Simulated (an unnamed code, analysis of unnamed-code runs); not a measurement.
## Core levels around La_B in MgB2C2 (Pnnm)

The cell holds 60 atoms: 12 Mg, 23 B, 24 C and 1 La. Cell: a = 8.528 Å, b = 8.528 Å, c = 8.298 Å, α = 90.0°, β = 90.0°, γ = 65.6°. It derives from MgB2C2 (space group Pnnm). Nearest the centre at fractional (0.307, 0.423, 0.500): La25 at 1.30 Å, C57 at 1.69 Å, C37 at 1.74 Å, C35 at 2.11 Å, Mg44 at 2.22 Å, Mg24 at 2.38 Å, Mg21 at 2.68 Å, B51 at 2.72 Å.

| Property | Result |
| --- | --- |
| method | plane-wave PAW DFT, PBEsol; single point of a charged defect supercell with a full core hole on one atom; PAW set soft_1 (and 1 further level or step) |
| program | unnamed code and analysis of the unnamed code runs 0.2.0 |
| settings of one run | cutoff 420 eV, 1×1×1 k-mesh, smearing width 0.01 eV, host energy dense -542.294 eV/atom, host miss at planned k -0.0105007 eV/atom, planned k 1x1x1 Gamma-centred, hole atom 23, distance 2.381 Å, PAW set soft 1, cell from the host's, relaxed in a run of its own |
| cost | 7 runs, 73 s in all on 4 threads of Arm Neoverse V1, shared host (the runs of this entry) |
| notes | The run is spin-polarised, with a total moment of 1.00 μB a cell (absolute 1.29). One k-point samples the zone, so gaps and level spacings can miss the band edges. The program’s warnings: stability check not made. What this leaves open: sampling at the zone centre alone can move energies of charged and open-shell states by tenths of an eV or more in cells of this size; the images are only 8.3 Å apart; PBEsol makes the gap too small and tends to spread out bound carriers; spin–orbit coupling, which can matter with heavy atoms, is left out. |
| shift of C 1s on C35, 2.1 Å from the centre | -1.20 eV |
| shift of C 1s on C57, 1.7 Å from the centre | -0.95 eV |
| shift of Mg 1s on Mg24, 2.4 Å from the centre | -0.63 eV |
| shift of Mg 1s on Mg44, 2.2 Å from the centre | -0.63 eV |

The largest shift is -1.20 eV, on C35: a lower binding energy, as for an atom that has gained charge or whose hole is screened by the defect's electrons. Total-energy differences hold the final-state screening. The far atom is only some ångströms off, so it stands for the bulk roughly; holes see their images.

[Hosts, paths, dates, database ids (printed as entryN), source tags and the programs' standing remarks are cut or masked in the printed files.]
